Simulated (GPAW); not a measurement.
An input for GPAW 26.7.0 (ZnSe (Stilleite)):

```python
import json
import numpy as np
from gpaw.mpi import world
from gpaw.response.g0w0 import G0W0

gw = G0W0('full.gpw',
    filename='gw',
    kpts=[0],
    bands=(7, 11),
    ecut=125,
    nbands=144,
    integrate_gamma='WS',
    frequencies={'type': 'nonlinear', 'domega0': 0.025, 'omega2': 30.0},
    eta=0.3,
    nblocksmax=True)
gw.calculate()
res = {mode: {k: v for k, v in r.items() if k != 'sigma_eskwn'}
       for mode, r in gw.all_results.items()}

if world.rank == 0:
    with open('result.json', 'w') as f:
        json.dump(res, f, default=lambda x: x.tolist())
```

```sh
mpirun -n 4 gpaw python run.py
```

The stored states that it reads are on a 4×4×4 mesh. It takes space group F-43m (No. 216, cubic). The conventional cell has a = 5.668 Å, b = 5.668 Å, c = 5.668 Å, α = 90.00°, β = 90.00°, γ = 90.00°. Nearest to Zn lie 4 Se at 2.45 Å. Nearest to Se lie 4 Zn at 2.45 Å. Farther neighbours and most contacts between anions are not listed.

**Question.** How long will it take on 4 MPI ranks of Arm Neoverse V1, shared host, and how much memory?

It took 7.3 min; on shared hardware allow 3.7 min to 15 min. Peak host memory was 4.9 GiB.

The screening grows as filled bands × empty bands × pairs of k points, times the square of the screening basis for the matrix.

[Paths, hosts, dates, memory and timing lines, banners, echoed tables and standing remarks are left out of the program output.]

[Logs are printed without paths, hosts, clocks, repeated set-up lines and the standing remarks that a program may print on its own settings, such as how far it seeks lower states.]

[Runs of the session that timed out or met a known fault of the program may be left out.]

[Hosts, paths, dates, database ids (printed as entryN), source tags and the programs' standing remarks are cut or masked in the printed files.]
